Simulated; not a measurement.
# Charge state −1 of Zr_Sn in BaSnF6 (R-3)

Aim: the structure, spin and electronic states of Zr_Sn in BaSnF6 (R-3) with charge −1. The model is a cell of 64 host atoms with 1 Sn taken out and 1 Zr put in.

Calculated with an electronic-structure code; plane-wave PAW DFT, PBEsol; relaxation and single points of a defect supercell at fixed charge in a uniform background.

### 1. Set-up

The cell holds 64 atoms: 8 Ba, 7 Sn, 48 F and 1 Zr. Cell: a = 9.874 Å, b = 9.874 Å, c = 9.874 Å, α = 97.5°, β = 97.5°, γ = 97.5°. It derives from BaSnF6 (space group R-3). Nearest the centre at fractional (0.750, 0.750, 0.750): Zr58 at 0.00 Å, F60 at 1.98 Å, F63 at 1.98 Å, F62 at 1.98 Å, F64 at 1.98 Å, F61 at 1.98 Å, F59 at 1.98 Å, F43 at 3.65 Å. The cell carries charge −1.

Screening for the image-charge correction: ε∞ = (2.44, 2.44, 2.55), ε0 = (10.54, 10.54, 10.08), computed on the host (DFPT, PBEsol).

The cell's shortest repeat is 9.9 Å.

Spin is on, and the cell's moment is fixed at 1 μB.

### 2. Geometry, PBEsol

Random displacements of about 0.05 Å break the site symmetry at the start, so that the relaxation can reach a distorted minimum if there is one. Forces are taken at the zone centre alone. The cell holds 1 electron more than the neutral one, with a uniform background that keeps it neutral on the whole. The electron count is odd, so at least one spin is unpaired; this run locks the moment at 1 μB.

Input file qm1_M1.relax/input.yaml:

```yaml
crystal:
  lattice:
    - [7.42103056, 4.28453396, 4.90544126]
    - [-7.42103056, 4.28453396, 4.90544126]
    - [0.0, -8.56906802, 4.90544117]
  atoms:
    - { symbol: Ba, position: [0.0, 0.0, 0.0] }
    - { symbol: Sn, position: [0.25, 0.25, 0.25] }
    - { symbol: F, position: [0.12931009, 0.08510927, 0.28427489] }
    - { symbol: F, position: [0.28427489, 0.12931009, 0.08510927] }
    - { symbol: F, position: [0.41489073, 0.21572511, 0.37068991] }
    - { symbol: F, position: [0.21572511, 0.37068991, 0.41489073] }
    - { symbol: F, position: [0.37068991, 0.41489073, 0.21572511] }
    - { symbol: F, position: [0.08510927, 0.28427489, 0.12931009] }
    - { symbol: Ba, position: [0.0, 0.0, 0.5] }
    - { symbol: Sn, position: [0.25, 0.25, 0.75] }
    - { symbol: F, position: [0.12931009, 0.08510927, 0.78427489] }
    - { symbol: F, position: [0.28427489, 0.12931009, 0.58510927] }
    - { symbol: F, position: [0.41489073, 0.21572511, 0.87068991] }
    - { symbol: F, position: [0.21572511, 0.37068991, 0.91489073] }
    - { symbol: F, position: [0.37068991, 0.41489073, 0.71572511] }
    - { symbol: F, position: [0.08510927, 0.28427489, 0.62931009] }
    - { symbol: Ba, position: [0.0, 0.5, 0.0] }
    - { symbol: Sn, position: [0.25, 0.75, 0.25] }
    - { symbol: F, position: [0.12931009, 0.58510927, 0.28427489] }
    - { symbol: F, position: [0.28427489, 0.62931009, 0.08510927] }
    - { symbol: F, position: [0.41489073, 0.71572511, 0.37068991] }
    - { symbol: F, position: [0.21572511, 0.87068991, 0.41489073] }
    - { symbol: F, position: [0.37068991, 0.91489073, 0.21572511] }
    - { symbol: F, position: [0.08510927, 0.78427489, 0.12931009] }
    - { symbol: Ba, position: [0.0, 0.5, 0.5] }
    - { symbol: Sn, position: [0.25, 0.75, 0.75] }
    - { symbol: F, position: [0.12931009, 0.58510927, 0.78427489] }
    - { symbol: F, position: [0.28427489, 0.62931009, 0.58510927] }
    - { symbol: F, position: [0.41489073, 0.71572511, 0.87068991] }
    - { symbol: F, position: [0.21572511, 0.87068991, 0.91489073] }
    - { symbol: F, position: [0.37068991, 0.91489073, 0.71572511] }
    - { symbol: F, position: [0.08510927, 0.78427489, 0.62931009] }
    - { symbol: Ba, position: [0.5, 0.0, 0.0] }
    - { symbol: Sn, position: [0.75, 0.25, 0.25] }
    - { symbol: F, position: [0.62931009, 0.08510927, 0.28427489] }
    - { symbol: F, position: [0.78427489, 0.12931009, 0.08510927] }
    - { symbol: F, position: [0.91489073, 0.21572511, 0.37068991] }
    - { symbol: F, position: [0.71572511, 0.37068991, 0.41489073] }
    - { symbol: F, position: [0.87068991, 0.41489073, 0.21572511] }
    - { symbol: F, position: [0.58510927, 0.28427489, 0.12931009] }
    - { symbol: Ba, position: [0.5, 0.0, 0.5] }
    - { symbol: Sn, position: [0.75, 0.25, 0.75] }
    - { symbol: F, position: [0.62931009, 0.08510927, 0.78427489] }
    - { symbol: F, position: [0.78427489, 0.12931009, 0.58510927] }
    - { symbol: F, position: [0.91489073, 0.21572511, 0.87068991] }
    - { symbol: F, position: [0.71572511, 0.37068991, 0.91489073] }
    - { symbol: F, position: [0.87068991, 0.41489073, 0.71572511] }
    - { symbol: F, position: [0.58510927, 0.28427489, 0.62931009] }
    - { symbol: Ba, position: [0.5, 0.5, 0.0] }
    - { symbol: Sn, position: [0.75, 0.75, 0.25] }
    - { symbol: F, position: [0.62931009, 0.58510927, 0.28427489] }
    - { symbol: F, position: [0.78427489, 0.62931009, 0.08510927] }
    - { symbol: F, position: [0.91489073, 0.71572511, 0.37068991] }
    - { symbol: F, position: [0.71572511, 0.87068991, 0.41489073] }
    - { symbol: F, position: [0.87068991, 0.91489073, 0.21572511] }
    - { symbol: F, position: [0.58510927, 0.78427489, 0.12931009] }
    - { symbol: Ba, position: [0.5, 0.5, 0.5] }
    - { symbol: Zr, position: [0.75, 0.75, 0.75] }
    - { symbol: F, position: [0.62931009, 0.58510927, 0.78427489] }
    - { symbol: F, position: [0.78427489, 0.62931009, 0.58510927] }
    - { symbol: F, position: [0.91489073, 0.71572511, 0.87068991] }
    - { symbol: F, position: [0.71572511, 0.87068991, 0.91489073] }
    - { symbol: F, position: [0.87068991, 0.91489073, 0.71572511] }
    - { symbol: F, position: [0.58510927, 0.78427489, 0.62931009] }
  host:
    repeats: [2, 2, 2]
    atoms:
      - { symbol: Ba, position: [0.0, 0.0, 0.0] }
      - { symbol: Sn, position: [0.5, 0.5, 0.5] }
      # ... 6 more atoms of the perfect host
total_charge: -1
basis:
  ecutwfc: 420
  xc_grid: 2
hamiltonian:
  xc: pbesol
kpoints:
  mp_grid: { grid: [1, 1, 1] }
magnetization:
  spin_polarized: true
  initial_magnetization: 1
  spin_locking: { lock_magnetization: hard }
scf:
  occupations: { method: fixed }
  max_iter: 60
output:
  forces: true
  charged_corrections:
    epsilon: [2.44, 2.44, 2.55]
    static_epsilon: [10.54, 10.54, 10.08]
    defect_position: [0.75, 0.75, 0.75]
relax:
  f_tol: 0.02
  max_steps: 80
  random_displacement: { amplitude: 0.05, seed: 7525 }
checkpoint:
  write: "../qm1_M1.relax.run"
  compress: false
  write_wavefunctions: true
  write_every: 100000
```

Run with:

```bash
dft run input.yaml --threads 4 --pin off --max-ram 6594MiB --backend cpu --events-out ev --progress --plain --runs-dir out
```

Numbers of over 12 decimals in the logs are rounded to 6 here.

The log of the run:

```text
[... repeated set-up lines and file paths are left out, and long positions are rounded to six places ...]
Engine: dft, x86_64-unknown-linux-gnu
Pseudopotentials: kind: paw
Pseudopotential: Ba, paw, valence charge 10, recommended cutoff 420 eV (normal), Ba.paw
Pseudopotential: Sn, paw, valence charge 14, recommended cutoff 420 eV (normal), Sn.paw
Pseudopotential: F, paw, valence charge 7, recommended cutoff 420 eV (normal), F.paw
Pseudopotential: Zr, paw, valence charge 12, recommended cutoff 420 eV (normal), Zr.paw
Functional definition: PBEsol
  exchange = pbesol_x
  correlation = pbesol_c
Crystal: 64 atoms, lattice volume = 935.830 Å³
Basis set: ecut = 420 eV, 18341 PW (Γ), exchange–correlation on 144×144×144 points (8 copies of the dense FFT grid, shifted against one another)
Bands: 328, of which v1, the nominal top of the filled ones, is band 264 counted from 1 (263 counted from 0)
Symmetry: 1 space group operations
k-points: 1
Non-local potential: Ba, projectors of the file, l = 0: 3, l = 1: 2, l = 2: 2, l = 3: 2
Non-local potential: Sn, projectors of the file, l = 0: 2, l = 1: 2, l = 2: 2, l = 3: 2
Non-local potential: F, projectors of the file, l = 0: 2, l = 1: 2, l = 2: 1
Non-local potential: Zr, projectors of the file, l = 0: 3, l = 1: 2, l = 2: 2, l = 3: 2
PAW form: soft (Blöchl's): semilocal exchange-correlation on the pseudo side does not see the compensation charge
PAW frozen core: Ba, regenerated for the run's functional, and the local potential with it (the file was generated under x = pbe(κ = 0.804, μ = 0.219515), c = pbe(β = 0.066725))
PAW frozen core: Sn, regenerated for the run's functional, and the local potential with it (the file was generated under x = pbe(κ = 0.804, μ = 0.219515), c = pbe(β = 0.066725))
PAW frozen core: F, regenerated for the run's functional, and the local potential with it (the file was generated under x = pbe(κ = 0.804, μ = 0.219515), c = pbe(β = 0.066725))
PAW frozen core: Zr, regenerated for the run's functional, and the local potential with it (the file was generated under x = pbe(κ = 0.804, μ = 0.219515), c = pbe(β = 0.066725))
PAW one-centre angular grid: Ba, 194 points (default); XC on 64 Gauss nodes
PAW one-centre angular grid: Sn, 590 points (default); XC on 64 Gauss nodes
PAW one-centre angular grid: F, 110 points (default); XC on 64 Gauss nodes
PAW one-centre angular grid: Zr, 590 points (default); XC on 64 Gauss nodes
Initial density: superposition of atomic densities (chi_scale 0.1, normalization cell, long waves kept (reshape's long-wave potential 0.08 eV rms))
Starting moments: Σ|m| = 1 μB on 64 of 64 sites
Initial wavefunctions: pseudopotential atomic-orbital guess
Functional: x = pbesol(κ = 0.804, μ = 0.123457), c = pbesol(β = 0.046)
SCF iter   1: F=—  HF=-131196.476483 eV  |F-HF|=—  |Δ(HF+E_count)|=         —  Δρ=5.98e-2 (↑5.98e-2 ↓5.70e-2)  dr2=1.20e2  dr2_m=2.90e-1  M=1.000 μB ∫|m|=1.082 μB  β_m=0.30  ethr=3.10e-3  ⟨swp⟩=4.0  Hψ=2212  notcnv=0  defer=122
preconditioner: auto → Resta (q_TF=auto, 2.479 Å⁻¹)  ε∞=3.8  [insulator: Δε(μ)=0.083 eV  Ē_g=16.216 eV  n_scr=224 (ndim 8)  ℏωp=27.2 eV  f_vac=0.000  ε∞_Penn≈3.8]
spin=Collinear: Resta preconditioning applied to the charge; magnetization (m = ρ↑ − ρ↓) channel mixes plain (no charge-response kernel on spin).
SCF iter   2: F=—  HF=-131170.922538 eV  |F-HF|=—  |Δ(HF+E_count)|=    2.56e1  Δρ=2.45e-2 (↑2.35e-2 ↓2.45e-2)  dr2=2.75e1  dr2_m=3.95e-2  M=1.000 μB ∫|m|=1.061 μB  β_m=0.39  ethr=3.10e-3  ⟨swp⟩=4.0  Hψ=1267  notcnv=0  defer=121
SCF iter   3: F=—  HF=-131162.880051 eV  |F-HF|=—  |Δ(HF+E_count)|=    8.04e0  Δρ=1.13e-2 (↑1.06e-2 ↓1.13e-2)  dr2=7.99e0  dr2_m=6.09e-3  M=1.000 μB ∫|m|=1.063 μB  β_m=0.60  ethr=3.10e-3  ⟨swp⟩=3.0  Hψ=1267  notcnv=0  defer=122
SCF iter   4: F=—  HF=-131159.398989 eV  |F-HF|=—  |Δ(HF+E_count)|=    3.48e0  Δρ=3.72e-3 (↑3.72e-3 ↓3.70e-3)  dr2=6.92e-1  dr2_m=6.79e-4  M=1.000 μB ∫|m|=1.086 μB  β_m=0.61  ethr=1.52e-3  ⟨swp⟩=4.0  Hψ=1089  notcnv=0  defer=122
SCF iter   5: F=—  HF=-131159.249648 eV  |F-HF|=—  |Δ(HF+E_count)|=   1.49e-1  Δρ=1.85e-3 (↑1.85e-3 ↓1.81e-3)  dr2=1.14e-1  dr2_m=8.78e-5  M=1.000 μB ∫|m|=1.092 μB  β_m=0.75  ethr=1.31e-4  ⟨swp⟩=3.0  Hψ=995  notcnv=0  defer=125
SCF iter   6: F=—  HF=-131159.265535 eV  |F-HF|=—  |Δ(HF+E_count)|=   1.59e-2  Δρ=1.09e-3 (↑1.09e-3 ↓1.08e-3)  dr2=2.90e-2  dr2_m=5.12e-6  M=1.000 μB ∫|m|=1.091 μB  β_m=0.69  ethr=2.17e-5  ⟨swp⟩=2.0  Hψ=1238  notcnv=0  defer=125
SCF iter   7: F=—  HF=-131159.264188 eV  |F-HF|=—  |Δ(HF+E_count)|=   1.35e-3  Δρ=1.69e-4 (↑1.68e-4 ↓1.69e-4)  dr2=1.00e-3  dr2_m=8.51e-7  M=1.000 μB ∫|m|=1.091 μB  β_m=0.84  ethr=5.50e-6  ⟨swp⟩=2.0  Hψ=1077  notcnv=0  defer=124
SCF iter   8: F=—  HF=-131159.266733 eV  |F-HF|=—  |Δ(HF+E_count)|=   2.55e-3  Δρ=1.00e-4 (↑1.00e-4 ↓1.00e-4)  dr2=2.41e-4  dr2_m=2.86e-7  M=1.000 μB ∫|m|=1.090 μB  β_m=0.76  ethr=1.90e-7  ⟨swp⟩=2.0  Hψ=1129  notcnv=0  defer=123
SCF iter   9: F=—  HF=-131159.266758 eV  |F-HF|=—  |Δ(HF+E_count)|=   2.41e-5  Δρ=3.78e-5 (↑3.78e-5 ↓3.76e-5)  dr2=3.51e-5  dr2_m=7.34e-8  M=1.000 μB ∫|m|=1.090 μB  β_m=0.73  ethr=4.58e-8  ⟨swp⟩=2.0  Hψ=1046  notcnv=0  defer=121
SCF iter  10: F=-131159.266768 eV  HF=-131159.266766 eV  |F-HF|=1.39e-6  |Δ(HF+E_count)|=   8.75e-6  Δρ=7.92e-6 (↑7.92e-6 ↓7.61e-6)  dr2=1.80e-6  dr2_m=1.22e-8  M=1.000 μB ∫|m|=1.090 μB  ethr=1.90e-9  ⟨swp⟩=4.0  Hψ=1991  notcnv=0
SCF 1 converged in 10 iterations: F = -131159.266768 eV  dr2 = 1.80e-6
  greatest PAW one-centre occupation: 0.998 electrons in one spin orbital (limit 2), on the Sn atom at site 25 (counted from 0), in its partial waves of l = 2
relax step   1: F+E_penalty+E_count = -131159.26676769 eV  Δ(F+E_penalty+E_count) = +0.000e0 eV  max|allowed force component| = 2.422e0 eV/Å  Δτ_max = 0.0000 Å  (10 SCF iters, dr2 threshold 1.00e-5 eV, accepted)
[... the SCF cycles and remarks between the steps are left out from here to the last step ...]
relax step   2: F+E_penalty+E_count = -131159.61496067 eV  Δ(F+E_penalty+E_count) = -3.482e-1 eV  max|allowed force component| = 1.081e0 eV/Å  Δτ_max = 0.1960 Å  (6 SCF iters, dr2 threshold 1.00e-4 eV, accepted)
relax step   3: F+E_penalty+E_count = -131159.97774496 eV  Δ(F+E_penalty+E_count) = -3.628e-1 eV  max|allowed force component| = 1.108e-1 eV/Å  Δτ_max = 0.1664 Å  (6 SCF iters, dr2 threshold 7.30e-5 eV, accepted)
relax step   4: F+E_penalty+E_count = -131159.99252440 eV  Δ(F+E_penalty+E_count) = -1.478e-2 eV  max|allowed force component| = 3.319e-2 eV/Å  Δτ_max = 0.0526 Å  (7 SCF iters, dr2 threshold 7.67e-7 eV, accepted)
SCF iter   1: F=—  HF=-131159.993257 eV  |F-HF|=—  |Δ(HF+E_count)|=         —  Δρ=4.69e-4 (↑4.52e-4 ↓4.69e-4)  dr2=3.14e-3  dr2_m=4.74e-6  M=1.000 μB ∫|m|=1.091 μB  β_m=0.30  ethr=5.67e-6  ⟨swp⟩=5.0  Hψ=1454  notcnv=0  defer=125
SCF iter   2: F=—  HF=-131159.992630 eV  |F-HF|=—  |Δ(HF+E_count)|=   6.26e-4  Δρ=3.08e-4 (↑2.96e-4 ↓3.08e-4)  dr2=1.29e-3  dr2_m=2.58e-6  M=1.000 μB ∫|m|=1.091 μB  β_m=0.55  ethr=5.96e-7  ⟨swp⟩=2.0  Hψ=710  notcnv=0  defer=122
SCF iter   3: F=—  HF=-131159.992298 eV  |F-HF|=—  |Δ(HF+E_count)|=   3.33e-4  Δρ=5.05e-5 (↑4.79e-5 ↓5.05e-5)  dr2=4.11e-5  dr2_m=1.05e-7  M=1.000 μB ∫|m|=1.091 μB  β_m=0.58  ethr=2.44e-7  ⟨swp⟩=2.0  Hψ=1054  notcnv=0  defer=113
SCF iter   4: F=—  HF=-131159.993681 eV  |F-HF|=—  |Δ(HF+E_count)|=   1.38e-3  Δρ=1.69e-5 (↑1.65e-5 ↓1.69e-5)  dr2=7.03e-6  dr2_m=1.18e-8  M=1.000 μB ∫|m|=1.091 μB  β_m=0.69  ethr=7.79e-9  ⟨swp⟩=2.0  Hψ=982  notcnv=0  defer=113
SCF iter   5: F=—  HF=-131159.993681 eV  |F-HF|=—  |Δ(HF+E_count)|=   4.45e-7  Δρ=5.63e-6 (↑5.63e-6 ↓5.56e-6)  dr2=9.29e-7  dr2_m=3.22e-10  M=1.000 μB ∫|m|=1.091 μB  β_m=0.69  ethr=1.33e-9  ⟨swp⟩=2.0  Hψ=1067  notcnv=0  defer=113
SCF iter   6: F=—  HF=-131159.993681 eV  |F-HF|=—  |Δ(HF+E_count)|=   4.44e-8  Δρ=2.35e-6 (↑2.33e-6 ↓2.35e-6)  dr2=1.36e-7  dr2_m=1.68e-10  M=1.000 μB ∫|m|=1.091 μB  β_m=0.69  ethr=1.76e-10  ⟨swp⟩=2.0  Hψ=985  notcnv=0  defer=113
SCF iter   7: F=-131159.993681 eV  HF=-131159.993681 eV  |F-HF|=7.95e-9  |Δ(HF+E_count)|=   2.39e-8  Δρ=7.41e-7 (↑7.18e-7 ↓7.41e-7)  dr2=1.23e-8  dr2_m=1.74e-11  M=1.000 μB ∫|m|=1.091 μB  ethr=1.90e-11  ⟨swp⟩=4.0  Hψ=2111  notcnv=0
SCF 5 converged in 7 iterations: F = -131159.993681 eV  dr2 = 1.23e-8
relax step   5: F+E_penalty+E_count = -131159.99368128 eV  Δ(F+E_penalty+E_count) = -1.157e-3 eV  max|allowed force component| = 9.021e-3 eV/Å  Δτ_max = 0.0108 Å  (7 SCF iters, accepted)
NSCF: frozen V_eff on 1 k-points
the band table was solved once a step of the walk had ended and its energy, with any forces and stress, was formed, with the checks that follow a solve (2918 applications of the Hamiltonian). They found nothing against the state; [...]
SCF converged after 7 iterations
Stability checked in part: among states of this total moment the steps that led to this state did not find it unstable. No probe was made; neither looks for a lower state of another moment (fixed_total_moment; see scf.lower_state_search)
Magnetization: 1.0000 μB (264.0000 up, 263.0000 down)
Absolute magnetization: 1.0381 μB (∫|ρ↑−ρ↓|, with the PAW one-centre terms)
Spin contamination: 0.0001 ħ² per cell (⟨S²⟩ above its minimum at these occupations)
Per-site moments (μB) at R_I (Å): [(0.001817, 1.147568), (0.016882, 0.824368), (0.00772625, 0.824416), [... 61 left out ...]
Free energy (F): -131159.993681 eV
Harris-Foulkes:  -131159.993681 eV  (|F-HF|=7.95e-9)
Internal energy: -131159.993681 eV  (E = F + TS)
E sigma→0 (E₀):  -131159.993681 eV
Fermi energy:    8.477248 (↑ 8.477248, ↓ 3.342789) eV
--- Per-component energies (eV) ---
  E_band       = -2812.882659
  E_kinetic    = 12909.181090
  E_local      = -39529.504154  (includes V_loc(G=0)·N_el)
  E_nonlocal   = 3890.524945
  E_hartree    = 16435.506461
  E_xc         = -7911.244399
  E_vxc        = -6809.940889  (∫ρ·V_xc dr)
  E_paw        = -81855.006929  (= ΣΔE_a)
  E_vpaw       = -6144.249373  (= ΣTr[D̂ρ^β])
  E_aug_tail   = 0.096943  (compensation charges beyond the density's cutoff)
  E_ewald      = -35104.955950
  E_core_change = 5.408310  (= ΣΔE_core)
  E_smearing   = -0.000000  (= −TS)
  E_closure    = -0.000000  (closes the sum)
  E_deformation_potential = -14.474799  (in the stress; not in F)
  Σ components = -131159.993681   (vs F -131159.993681, Δ=0.00e0)
--- Forces (eV/Å), atoms counted from 1 ---
  atom   1  Ba     0.00138064    -0.00055409    -0.00158560
  atom   2  Sn     0.00079709    -0.00149170    -0.00256565
  [... 29 atoms left out ...]
  atom  32  F      0.00864097    -0.00099922     0.00649246
  [... 10 atoms left out ...]
  atom  43  F     -0.00213233     0.00855736     0.00641664
  [... 10 atoms left out ...]
  atom  54  F      0.00551685     0.00680331    -0.00723169
  [... 3 atoms left out ...]
  atom  58  Zr    -0.00085479     0.00100141    -0.00051911
  atom  59  F     -0.00065848     0.00106666     0.00060561
  atom  60  F      0.00067323    -0.00018221    -0.00058923
  atom  61  F     -0.00036372    -0.00071833    -0.00004675
  atom  62  F     -0.00120585     0.00165430    -0.00098879
  atom  63  F      0.00142207    -0.00015186    -0.00010040
  atom  64  F      0.00202285     0.00032229     0.00160136
  max |Σ_I F_I| component: 7.61e-5 eV/Å
--- Charged-cell corrections in eV (Makov–Payne, q = -1.000 e, ε = [10.540, 10.540, 10.080]) ---
  F (periodic)     = -131159.993681  (uncorrected; the corrections below are reported, never added to it)
  E_corr1          = +0.201651  (monopole, q²α_M/2ε̄L, of the cell on which ε is isotropic)
  F Makov-Payne    = -131159.792030  (F + E_corr1; no measured alignment; for a localised charge, not one spread in a band: unchecked)
  no potential alignment in this run, which stands beside a crystal: run the host's input off dft write-host-input, and read the two finished runs by dft place-levels (neither reads a slab, a wire or a sheet, whose cell leaves a vacuum)
--- Band table (eV) ---
  k-point 0 ↑: bands = ["-42.6234", "-21.4586", "-21.2694", "-21.2692", [... 320 left out ...] "14.5632", "14.5737", "14.5738", "14.9935"]
  k-point 0 ↓: bands = ["-42.6225", "-21.4574", "-21.2683", "-21.2681", [... 320 left out ...] "14.5707", "14.6080", "14.6081", "15.0393"]
--- Relaxed structure (5 steps of the walk, 5 accepted, 0 SCFs on fresh bases) ---
  F+E_penalty+E_count = -131159.99368128 eV   max|allowed force component| = 9.021e-3 eV/Å
  atoms:
    - { symbol: Ba, position: [0.002570, 0.001995, 0.002485] }
    - { symbol: Sn, position: [0.250672, 0.250098, 0.250630] }
    [... 29 atoms left out ...]
    - { symbol: F, position: [0.082759, 0.783265, 0.630267] }
    [... 10 atoms left out ...]
    - { symbol: F, position: [0.630293, 0.082173, 0.783812] }
    [... 10 atoms left out ...]
    - { symbol: F, position: [0.717573, 0.870459, 0.418557] }
    [... 3 atoms left out ...]
    - { symbol: Zr, position: [0.750640, 0.750088, 0.750666] }
    - { symbol: F, position: [0.628750, 0.582593, 0.784784] }
    - { symbol: F, position: [0.784807, 0.628215, 0.583190] }
    - { symbol: F, position: [0.918143, 0.715876, 0.872468] }
    - { symbol: F, position: [0.716567, 0.871932, 0.918202] }
    - { symbol: F, position: [0.872529, 0.917585, 0.716532] }
    - { symbol: F, position: [0.583168, 0.784221, 0.628724] }
```

Run time: 26 s. Hardware: 4 threads of AMD EPYC 9R45, shared host; peak memory 2.2 GiB.

Relaxation path:

| step | energy less that of the first step (eV) | largest force component (eV/Å) |
| --- | --- | --- |
| 1 | 0.0000 | 2.4220 |
| 2 | -0.3482 | 1.0806 |
| 3 | -0.7110 | 0.1108 |
| 4 | -0.7258 | 0.0332 |
| 5 | -0.7269 | 0.0090 |

The atoms that moved most (Å, from the sites as typed, ahead of the random displacement, the mean shift of all atoms taken out):

| atom | dx | dy | dz | length |
| --- | --- | --- | --- | --- |
| F16 | -0.009 | -0.023 | -0.023 | 0.034 |
| F13 | 0.009 | 0.022 | 0.024 | 0.034 |
| F20 | -0.014 | 0.019 | -0.024 | 0.033 |
| F22 | 0.014 | -0.018 | 0.023 | 0.033 |
| F39 | -0.023 | -0.002 | 0.023 | 0.033 |
| F35 | 0.023 | 0.003 | -0.023 | 0.032 |
| F29 | 0.014 | 0.021 | 0.019 | 0.032 |
| F54 | 0.011 | -0.022 | 0.019 | 0.031 |

The largest force component ends at 0.0090 eV/Å, within the tolerance of 0.02 eV/Å. The energy fell by 0.73 eV, counted from the randomly displaced start.

Neighbours of Zr58 at the end:

| atom | distance (Å) |
| --- | --- |
| F62 | 2.007 |
| F60 | 2.007 |
| F61 | 2.008 |
| F59 | 2.008 |
| F63 | 2.008 |
| F64 | 2.008 |
| F29 | 3.619 |
| F43 | 3.620 |
| F52 | 3.620 |
| F47 | 3.620 |
| F54 | 3.620 |
| F32 | 3.621 |

(Part 1 of 2 ends here.)

[Logs are printed without paths, hosts, clocks, repeated set-up lines and the standing remarks that a program may print on its own settings, such as how far it seeks lower states.]

[Hosts, paths, dates, database ids (printed as entryN), source tags and the programs' standing remarks are cut or masked in the printed files.]

[A defect's name tells the site on which it was built; relaxed atoms can leave that site.]

[For some hosts the program warned that the k-mesh of the response run may be too coarse for force constants and the static dielectric constant; such warnings are not shown here.]
